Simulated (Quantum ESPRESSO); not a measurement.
# Angle-resolved view of monolayer T-MgI2, strain +4 %, part 3 of 3

How far below the vacuum do the levels of monolayer T-MgI2, strain +4 % lie, and where along the normal do they sit? Spin–orbit coupling is left out of the bands unless a step names it.

Quantum ESPRESSO 7.5; DFT, PBEsol, plane waves, ultrasoft GBRV pseudopotentials, scalar-relativistic.

So far, gap on the k-mesh (eV): step 2 (relaxation) 3.72.

**5. Bands by layer**

The bands are solved at chosen points on the fixed potential, and their plane-wave coefficients give each state's share by layer.

Input file bands.in:

```
&control
  calculation = 'bands'
  prefix = 'pes'
  outdir = './tmp'
  pseudo_dir = './pp'
  verbosity = 'high'
/
&system
  ibrav = 0
  nat = 3
  ntyp = 2
  ecutwfc = 40.0
  ecutrho = 200.0
  occupations = 'smearing'
  nbnd = 20
  smearing = 'fd'
  degauss = 0.00147
/
&electrons
  conv_thr = 1.8e-08
  mixing_beta = 0.3
  electron_maxstep = 120
  mixing_mode = 'local-TF'
  diago_full_acc = .true.
/
ATOMIC_SPECIES
I 126.9045 i_pbesol_v1.uspp.F.UPF
Mg 24.3050 mg_pbesol_v1.4.uspp.F.UPF
CELL_PARAMETERS angstrom
 4.305600080 0.000000000 0.000000000
 -2.152800040 3.728757310 0.000000000
 0.000000000 0.000000000 18.440002510
ATOMIC_POSITIONS crystal
I 0.333333330 0.666666670 0.586462120
Mg 0.000000000 0.000000000 0.500000000
I 0.666666670 0.333333330 0.413537880
K_POINTS crystal
48
 0.33333333 0.33333333 0.00000000 1
 0.31666667 0.31666667 0.00000000 1
 0.30000000 0.30000000 0.00000000 1
 0.28333333 0.28333333 0.00000000 1
 0.26666667 0.26666667 0.00000000 1
 0.25000000 0.25000000 0.00000000 1
 ! [... 40 more points ...]
 0.36666667 0.26666667 0.00000000 1
 0.35000000 0.30000000 0.00000000 1
```

Command:

```bash
$ OMP_NUM_THREADS=1 mpirun -n 4 pw.x -nk 4 -in bands.in > bands.out
```

What it wrote:

```text
[banner, memory and clock lines left out]
Program PWSCF v.7.5 starts

          URL

     Atomic positions and unit cell read from directory:
     ./tmp/pes.save/

     Message from routine setup:
     using ibrav=0 with symmetry is DISCOURAGED, use correct ibrav instead

     G-vector sticks info

     bravais-lattice index     =            0
     lattice parameter (alat)  =       8.1364  a.u.
     unit-cell volume          =    1997.8155 (a.u.)^3
     number of atoms/cell      =            3
     number of atomic types    =            2
     number of electrons       =        24.00
     number of Kohn-Sham states=           20
     kinetic-energy cutoff     =      40.0000  Ry
     charge density cutoff     =     200.0000  Ry
     Exchange-correlation= SLA  PW   PSX  PSC
                           (   1   4  10   8   0   0   0)

     celldm(1)=   8.136405  celldm(2)=   0.000000  celldm(3)=   0.000000
     celldm(4)=   0.000000  celldm(5)=   0.000000  celldm(6)=   0.000000

     crystal axes: (cart. coord. in units of alat)
               a(1) = (   1.000000   0.000000   0.000000 )
               a(2) = (  -0.500000   0.866025   0.000000 )
               a(3) = (   0.000000   0.000000   4.282795 )

     reciprocal axes: (cart. coord. in units 2 pi/alat)
               b(1) = (  1.000000  0.577351 -0.000000 )
               b(2) = (  0.000000  1.154701  0.000000 )
               b(3) = (  0.000000 -0.000000  0.233492 )

     PseudoPot. # 1 for I  read from file:
     ./pp/i_pbesol_v1.uspp.F.UPF
     Pseudo is Ultrasoft + core correction, Zval =  7.0
     Generated by new atomic code, or converted to UPF format
     Using radial grid of  893 points,  6 beta functions with:
                l(1) =   0
                l(2) =   0
                l(3) =   1
                l(4) =   1
                l(5) =   2
                l(6) =   2
     Q(r) pseudized with  8 coefficients,  rinner =    1.500   1.500   1.500
                                                       1.500   1.500

     PseudoPot. # 2 for Mg read from file:
     ./pp/mg_pbesol_v1.4.uspp.F.UPF
     Pseudo is Ultrasoft, Zval = 10.0
     Generated by new atomic code, or converted to UPF format
     Using radial grid of  821 points,  7 beta functions with:
                l(1) =   0
                l(2) =   0
                l(3) =   0
                l(4) =   1
                l(5) =   1
                l(6) =   2
                l(7) =   2
     Q(r) pseudized with  8 coefficients,  rinner =    1.200   1.200   1.200
                                                       1.200   1.200

     atomic species   valence    mass     pseudopotential
     I                 7.00   126.90450     I ( 1.00)
     Mg               10.00    24.30500     Mg( 1.00)

     12 Sym. Ops., with inversion, found

                                    s                        frac. trans.

      isym =  1     identity

 cryst.   s( 1) = (     1          0          0      )
                  (     0          1          0      )
                  (     0          0          1      )

 cart.    s( 1) = (  1.0000000  0.0000000  0.0000000 )
                  (  0.0000000  1.0000000  0.0000000 )
                  (  0.0000000  0.0000000  1.0000000 )

      isym =  2     180 deg rotation - cart. axis [1,0,0]

 cryst.   s( 2) = (     1          0          0      )
                  (    -1         -1          0      )
                  (     0          0         -1      )

 cart.    s( 2) = (  1.0000000  0.0000000  0.0000000 )
                  (  0.0000000 -1.0000000  0.0000000 )
                  (  0.0000000  0.0000000 -1.0000000 )

      isym =  3     120 deg rotation - cryst. axis [0,0,1]

 cryst.   s( 3) = (     0          1          0      )
                  (    -1         -1          0      )
                  (     0          0          1      )

 cart.    s( 3) = ( -0.5000000 -0.8660258  0.0000000 )
                  (  0.8660250 -0.5000000  0.0000000 )
                  (  0.0000000  0.0000000  1.0000000 )

      isym =  4     120 deg rotation - cryst. axis [0,0,-1]

 cryst.   s( 4) = (    -1         -1          0      )
                  (     1          0          0      )
                  (     0          0          1      )

 cart.    s( 4) = ( -0.5000000  0.8660258  0.0000000 )
                  ( -0.8660250 -0.5000000  0.0000000 )
                  (  0.0000000  0.0000000  1.0000000 )

      isym =  5     180 deg rotation - cryst. axis [0,1,0]

 cryst.   s( 5) = (    -1         -1          0      )
[...]
cart.    s( 5) = ( -0.5000000 -0.8660258  0.0000000 )
[...]
isym =  6     180 deg rotation - cryst. axis [1,1,0]

 cryst.   s( 6) = (     0          1          0      )
[...]
cart.    s( 6) = ( -0.5000000  0.8660258  0.0000000 )
[...]
isym =  7     inversion

 cryst.   s( 7) = (    -1          0          0      )
[...]
cart.    s( 7) = ( -1.0000000  0.0000000  0.0000000 )
[...]
isym =  8     inv. 180 deg rotation - cart. axis [1,0,0]

 cryst.   s( 8) = (    -1          0          0      )
[...]
cart.    s( 8) = ( -1.0000000  0.0000000  0.0000000 )
[...]
isym =  9     inv. 120 deg rotation - cryst. axis [0,0,1]

 cryst.   s( 9) = (     0         -1          0      )
[...]
cart.    s( 9) = (  0.5000000  0.8660258  0.0000000 )
[...]
isym = 10     inv. 120 deg rotation - cryst. axis [0,0,-1]

 cryst.   s(10) = (     1          1          0      )
[...]
cart.    s(10) = (  0.5000000 -0.8660258  0.0000000 )
[...]
isym = 11     inv. 180 deg rotation - cryst. axis [0,1,0]

 cryst.   s(11) = (     1          1          0      )
                  (     0         -1          0      )
                  (     0          0          1      )

 cart.    s(11) = (  0.5000000  0.8660258  0.0000000 )
                  (  0.8660250 -0.5000000  0.0000000 )
                  (  0.0000000  0.0000000  1.0000000 )

      isym = 12     inv. 180 deg rotation - cryst. axis [1,1,0]

 cryst.   s(12) = (     0         -1          0      )
                  (    -1          0          0      )
                  (     0          0          1      )

 cart.    s(12) = (  0.5000000 -0.8660258  0.0000000 )
                  ( -0.8660250 -0.5000000  0.0000000 )
                  (  0.0000000  0.0000000  1.0000000 )

   Cartesian axes

     site n.     atom                  positions (alat units)
         1        I      tau(   1) = (  -0.0000000   0.5773500   2.5116970  )
[...]
k(    8) = (   0.2166667   0.3752779   0.0000000), wk =   0.0416667
        k(    9) = (   0.2000000   0.3464103   0.0000000), wk =   0.0416667
        k(   10) = (   0.1833333   0.3175428   0.0000000), wk =   0.0416667
        k(   11) = (   0.1666667   0.2886753   0.0000000), wk =   0.0416667
        k(   12) = (   0.1500000   0.2598077   0.0000000), wk =   0.0416667
        k(   13) = (   0.1333333   0.2309402   0.0000000), wk =   0.0416667
        k(   14) = (   0.1166667   0.2020727   0.0000000), wk =   0.0416667
        k(   15) = (   0.1000000   0.1732052   0.0000000), wk =   0.0416667
        k(   16) = (   0.0833333   0.1443376   0.0000000), wk =   0.0416667
[...]
cryst. coord.
[...]
k(   41) = (   0.4666667   0.0666667   0.0000000), wk =   0.0416667
        k(   42) = (   0.4500000   0.1000000   0.0000000), wk =   0.0416667
        k(   43) = (   0.4333333   0.1333333   0.0000000), wk =   0.0416667
        k(   44) = (   0.4166667   0.1666667   0.0000000), wk =   0.0416667
        k(   45) = (   0.4000000   0.2000000   0.0000000), wk =   0.0416667
        k(   46) = (   0.3833333   0.2333333   0.0000000), wk =   0.0416667
        k(   47) = (   0.3666667   0.2666667   0.0000000), wk =   0.0416667
        k(   48) = (   0.3500000   0.3000000   0.0000000), wk =   0.0416667

     Dense  grid:    95497 G-vectors     FFT dimensions: (  40,  40, 160)

     Smooth grid:    68469 G-vectors     FFT dimensions: (  36,  36, 144)

     Dynamical RAM for                 wfc:       2.60 MB

     Dynamical RAM for     wfc (w. buffer):       2.60 MB

     Dynamical RAM for           str. fact:       2.91 MB

     Dynamical RAM for           local pot:       0.00 MB

     Dynamical RAM for          nlocal pot:       7.16 MB

     Dynamical RAM for                qrad:       3.03 MB

     Dynamical RAM for          rho,v,vnew:      10.23 MB

     Dynamical RAM for           G-vectors:       5.99 MB

     Dynamical RAM for          h,s,v(r/c):       0.07 MB

     Dynamical RAM for          <psi|beta>:       0.02 MB

     Dynamical RAM for                 psi:       5.21 MB

     Dynamical RAM for                hpsi:       5.21 MB

     Dynamical RAM for                spsi:       5.21 MB

     Dynamical RAM for      wfcinit/wfcrot:       5.22 MB

     Dynamical RAM for           addusdens:      76.50 MB

     Check: negative core charge=   -0.000002

     The potential is recalculated from file :
     ./tmp/pes.save/charge-density

     negative rho (up, down):  8.929E-05 0.000E+00
     Starting wfcs are   13 randomized atomic wfcs +    7 random wfcs

     Band Structure Calculation
     Davidson diagonalization with overlap

     Computing kpt #:     1  of    12 on this pool

     Computing kpt #:     2  of    12 on this pool

     Computing kpt #:     3  of    12 on this pool

     Computing kpt #:     4  of    12 on this pool

     Computing kpt #:     5  of    12 on this pool

     Computing kpt #:     6  of    12 on this pool

     Computing kpt #:     7  of    12 on this pool

     Computing kpt #:     8  of    12 on this pool

     Computing kpt #:     9  of    12 on this pool

     Computing kpt #:    10  of    12 on this pool

     Computing kpt #:    11  of    12 on this pool

     Computing kpt #:    12  of    12 on this pool

     ethr =  7.50E-11,  avg # of iterations = 57.4

     End of band structure calculation

          k = 0.3333 0.5774 0.0000 (  8520 PWs)   bands (ev):

   -78.0847 -45.0409 -45.0335 -45.0335 -14.2847 -14.2847  -6.3016  -5.5746
    -5.5746  -4.9320  -3.7937  -3.7937   1.3125   3.5214   3.5214   4.2833
     4.8239   4.8251   4.8251   5.2016

          k = 0.3167 0.5485 0.0000 (  8528 PWs)   bands (ev):

   -78.0847 -45.0409 -45.0336 -45.0335 -14.3041 -14.2688  -6.3076  -5.5885
    -5.5512  -4.9075  -3.8406  -3.7487   1.3080   3.4388   3.5964   4.2123
     4.6351   4.8479   4.9236   5.2257

          k = 0.3000 0.5196 0.0000 (  8542 PWs)   bands (ev):

   -78.0847 -45.0409 -45.0336 -45.0335 -14.3286 -14.2554  -6.3180  -5.6156
    -5.4944  -4.8423  -3.8924  -3.7027   1.2992   3.3379   3.6770   4.0941
     4.4495   4.7544   4.9142   5.2820

          k = 0.2833 0.4907 0.0000 (  8538 PWs)   bands (ev):

   -78.0847 -45.0409 -45.0336 -45.0334 -14.3584 -14.2450  -6.3220  -5.6407
    -5.4166  -4.7499  -3.9459  -3.6577   1.2912   3.2330   3.7454   3.9856
     4.2742   4.5976   4.8056   5.3290

          k = 0.2667 0.4619 0.0000 (  8546 PWs)   bands (ev):

   -78.0847 -45.0409 -45.0336 -45.0334 -14.3933 -14.2382  -6.3127  -5.6529
    -5.3279  -4.6405  -3.9971  -3.6154   1.2862   3.1335   3.7767   3.9017
     4.1119   4.4170   4.6750   5.3063

          k = 0.2500 0.4330 0.0000 (  8544 PWs)   bands (ev):

   -78.0847 -45.0409 -45.0336 -45.0334 -14.4330 -14.2354  -6.2868  -5.6459
    -5.2363  -4.5208  -4.0409  -3.5772   1.2849   3.0449   3.7369   3.8551
     3.9610   4.2376   4.5617   5.1879

          k = 0.2333 0.4041 0.0000 (  8526 PWs)   bands (ev):

   -78.0847 -45.0409 -45.0336 -45.0333 -14.4769 -14.2365  -6.2442  -5.6162
    -5.1477  -4.3955  -4.0719  -3.5443   1.2876   2.9698   3.6170   3.8131
     3.8550   4.0804   4.4479   5.0180

          k = 0.2167 0.3753 0.0000 (  8526 PWs)   bands (ev):

   -78.0847 -45.0409 -45.0336 -45.0333 -14.5241 -14.2415  -6.1874  -5.5622
    -5.0660  -4.2680  -4.0848  -3.5173   1.2945   2.9087   3.4510   3.6570
     3.8927   3.9633   4.3028   4.8367

          k = 0.2000 0.3464 0.0000 (  8530 PWs)   bands (ev):

[...]
3.8904   3.9643   4.1346   4.6616

          k = 0.1833 0.3175 0.0000 (  8528 PWs)   bands (ev):

[...]
3.8532   3.9415   4.0864   4.5000

          k = 0.1667 0.2887 0.0000 (  8516 PWs)   bands (ev):

[...]
3.7694   3.8412   4.2183   4.3533

          k = 0.1500 0.2598 0.0000 (  8510 PWs)   bands (ev):

[...]
3.6023   3.8448   4.2168   4.3714

          k = 0.1333 0.2309 0.0000 (  8508 PWs)   bands (ev):

[...]
3.4474   3.8566   4.0795   4.4645

          k = 0.1167 0.2021 0.0000 (  8516 PWs)   bands (ev):

[...]
3.3083   3.8493   3.9579   4.3514

          k = 0.1000 0.1732 0.0000 (  8518 PWs)   bands (ev):

[...]
3.1885   3.7161   3.9706   4.2172

          k = 0.0833 0.1443 0.0000 (  8491 PWs)   bands (ev):

[...]
3.0932   3.5513   4.0497   4.0888

[...]
k = 0.4667 0.3464 0.0000 (  8562 PWs)   bands (ev):

[...]
4.0160   5.1541   5.2065   5.5955

          k = 0.4500 0.3753 0.0000 (  8560 PWs)   bands (ev):

[...]
3.8682   5.1930   5.2391   5.7006

          k = 0.4333 0.4041 0.0000 (  8566 PWs)   bands (ev):

[...]
3.8317   5.2227   5.2794   5.8149

          k = 0.4167 0.4330 0.0000 (  8540 PWs)   bands (ev):

[...]
3.9060   5.2279   5.3185   5.7209

          k = 0.4000 0.4619 0.0000 (  8526 PWs)   bands (ev):

   -78.0847 -45.0409 -45.0336 -45.0334 -14.3577 -14.2494  -6.4231  -5.7217
    -5.2446  -4.6326  -3.9056  -3.6884   1.0935   3.2810   3.3089   3.4996
     4.0201   5.1847   5.3368   5.5748

          k = 0.3833 0.4907 0.0000 (  8534 PWs)   bands (ev):

   -78.0847 -45.0409 -45.0336 -45.0334 -14.3396 -14.2532  -6.3772  -5.6692
    -5.3796  -4.7391  -3.8957  -3.7005   1.2047   3.4470   3.4661   3.5742
     4.1992   5.0802   5.3001   5.4155

          k = 0.3667 0.5196 0.0000 (  8524 PWs)   bands (ev):

   -78.0847 -45.0409 -45.0336 -45.0335 -14.3209 -14.2599  -6.3371  -5.6206
    -5.4864  -4.8367  -3.8706  -3.7225   1.2727   3.4373   3.5569   3.8762
     4.4358   4.9378   5.1779   5.2990

          k = 0.3500 0.5485 0.0000 (  8532 PWs)   bands (ev):

   -78.0847 -45.0409 -45.0336 -45.0335 -14.3024 -14.2702  -6.3103  -5.5856
    -5.5537  -4.9065  -3.8353  -3.7538   1.3046   3.4649   3.5676   4.1603
     4.6693   4.8155   5.0094   5.2270

     XML data file, pseudopotentials, collected wavefunctions

                                        0.00s GPU  (     716 calls)
```

Wall time 50 s (4 MPI ranks of Intel Xeon at 2.70GHz, shared host); 3.3 min of CPU time.

A(k,E), total over k along the path and E. Zero: valence-band maximum.

Ten even steps from '0' (0.02 eV⁻¹) to '9' (3.99 eV⁻¹), each cell a mean:
```
000123565566666553222333343100
000000113421112333222233210000
222222222223332221100000000122
111111111222222222221100012211
000000000002221000011222210000
000000000000000000000000000000
000000000000000000000000000000
000000000000000000000000000000
000000000000000000000000000000
000000000000100000000000000000
111112223456665443322111111111
554445677799999875555556555555
123444335531113445555555544321
333334442100000123222111233333
655443321111111112333221123456
333333222222222222233333323333
111100000000000000001222222111
000000000000000000000000000000
000000000000000000000000000000
000000000000000000000000000000
000000000000000000000000000000
000000000000000000000000000000
```
Columns: k along the path (Å⁻¹) from 0 to 2.30; rows upwards: E (eV) from -6.49 to 6.30.

A(k,E), top over k along the path and E. Zero: valence-band maximum.

Ten even steps from '0' (0.00 eV⁻¹) to '9' (1.23 eV⁻¹), each cell a mean:
```
000123565444444443222333342000
000000013321111232222222210000
111111111122222111000000000111
001000001121112211111000012110
000000000001110000001112110000
000000000000000000000000000000
000000000000000000000000000000
000000000000000000000000000000
000000000000000000000000000000
000000000000100000000000000000
111112223456665443322111111111
555445677899999875555566665555
223454334531113445555555544322
443333442100000123221111233344
554433211111111111232211123455
332222211111111111222222222223
111100000000000000001122222111
000000000000000000000000000000
000000000000000000000000000000
000000000000000000000000000000
000000000000000000000000000000
000000000000000000000000000000
```
Columns: k along the path (Å⁻¹) from 0 to 2.30; rows upwards: E (eV) from -6.49 to 6.30.

A(k,E), middle over k along the path and E. Zero: valence-band maximum.

Ten even steps from '0' (0.003 eV⁻¹) to '9' (0.437 eV⁻¹), each cell a mean:
```
112356998776667764445565664211
111111235531112454443333211111
666666664333333343211100001356
333333222443234445664211146533
000000000012331000124666531000
000000000000000000000011000000
000000000000000000000000000000
000000000000000000000000000000
000000000000000000000000000000
000000000000000000000000000000
111122223334444332222111111111
555444455678888754445554444455
112333335531113444566776643211
223456653110001134322222234322
877655444333333344554322223678
545556555566666555665443333444
112211000000000000012343333221
000000000000000000000000000000
000000000000000000000000000000
000000000000000000000000000000
000000000000000000000000000000
000000000000000000000000000000
```
Columns: k along the path (Å⁻¹) from 0 to 2.30; rows upwards: E (eV) from -6.49 to 6.30.

Peaks of A(k,E) at the labelled points: for each region the eleven nearest the zero at most, each over 6 % of that point's highest, and the highest may be left out; weight and spread sum the levels within three half widths or 0.3 eV, so near peaks share levels. Peaks of the spectral function, the first 40 of 48 rows:

```csv
point,weight on,E (eV),A (1/eV),weight near the peak,rms spread of levels (eV)
K,total,-2.91,1.872,1,0
K,total,-2.19,3.476,2,0
K,total,-1.55,2.008,1,0
K,total,-0.41,3.283,2,0
K,total,4.71,1.625,1,0
K,top,-2.91,0.489,0.255,0
K,top,-2.19,0.991,0.565,0
K,top,-1.55,0.693,0.36,0
K,top,-0.41,1.037,0.631,0
K,top,4.71,0.406,0.249,0
K,middle,-2.91,0.287,0.156,0
K,middle,-2.19,0.527,0.315,0
K,middle,-0.41,0.355,0.217,0
K,middle,4.71,0.481,0.298,0
Γ,total,-2.57,1.652,1,0
Γ,total,-0.27,5.608,5,0.147
Γ,total,3.91,1.745,1,0
Γ,total,4.75,1.804,1,0
Γ,top,-2.57,0.424,0.255,0
Γ,top,-0.25,1.716,1.562,0.149
Γ,top,3.91,0.419,0.239,0
Γ,top,4.75,0.469,0.265,0
Γ,top,6.33,0.84,0.791,0.184
Γ,middle,-2.57,0.491,0.305,0
Γ,middle,-0.27,0.557,0.448,0.133
Γ,middle,3.91,0.277,0.162,0
Γ,middle,4.75,0.225,0.122,0
M,total,-3.19,1.761,1,0
M,total,-2.51,1.806,1,0
M,total,-1.05,2.979,2,0.084
M,total,-0.33,3.345,2,0.035
M,total,3.73,1.639,1,0
M,total,5.59,1.856,2,0.258
M,total,6.09,1.88,2,0.258
M,top,-3.19,0.473,0.265,0
M,top,-2.51,0.543,0.303,0
M,top,-1.05,0.904,0.604,0.084
M,top,-0.33,1.086,0.653,0.034
M,top,3.73,0.369,0.222,0
M,top,5.59,0.551,0.59,0.258
```

States with weight above 0.08 nearest the zero at K of the zone, within the window kept, -3.2 to 6.4 eV (levels that the program groups as degenerate share a row):

```csv
E (eV),"weight, total","weight, top","weight, middle"
-2.91,1.00,0.26,0.16
-2.18,2.00,0.56,0.32
-1.54,1.00,0.36,0.02
-0.40,2.00,0.63,0.22
4.71,1.00,0.25,0.30
```

States with weight above 0.08 nearest the zero at Γ of the zone, within the window kept, -3.2 to 6.4 eV (levels that the program groups as degenerate share a row):

```csv
E (eV),"weight, total","weight, top","weight, middle"
-2.56,1.00,0.26,0.30
-0.33,2.00,0.62,0.18
-0.22,1.00,0.28,0.14
0.00,2.00,0.66,0.12
3.91,1.00,0.24,0.16
4.76,1.00,0.27,0.12
6.05,1.00,0.15,0.02
6.29,1.00,0.31,0.03
```

States with weight above 0.08 nearest the zero at M of the zone, within the window kept, -3.2 to 6.4 eV (levels that the program groups as degenerate share a row):

```csv
E (eV),"weight, total","weight, top","weight, middle"
-3.20,1.00,0.27,0.16
-2.51,1.00,0.30,0.13
-1.15,1.00,0.30,0.11
-0.98,1.00,0.31,0.14
-0.36,1.00,0.29,0.14
-0.30,1.00,0.36,0.03
3.72,1.00,0.22,0.25
5.58,1.00,0.30,0.10
6.10,1.00,0.29,0.20
```

**6. Results**

| Property | Result |
| --- | --- |
| ionisation potential | 6.71 eV |
| electron affinity (Kohn–Sham) | 2.99 eV |

What this shows: The valence top of monolayer T-MgI2, strain +4 % lies 6.71 eV below the vacuum and the lowest empty level 2.99 eV. The gap on the path is indirect, from a point between Γ and M to M. The strain counts from the parent's lattice, not from this functional's own. Spin–orbit coupling is left out, which matters for the heavy atoms here. The affinity uses the Kohn–Sham gap, which is too small, so the true affinity is lower and the true ionisation potential usually higher.

[Logs are printed without paths, hosts, clocks, repeated set-up lines and the standing remarks that a program may print on its own settings, such as how far it seeks lower states.]

[Hosts, paths, dates, database ids (printed as entryN), source tags and the programs' standing remarks are cut or masked in the printed files.]

[Maps of the electrostatic potential energy from the unnamed code leave out the sawtooth potential of an applied field or a dipole correction, so their vacuum need not be flat; work functions include it.]
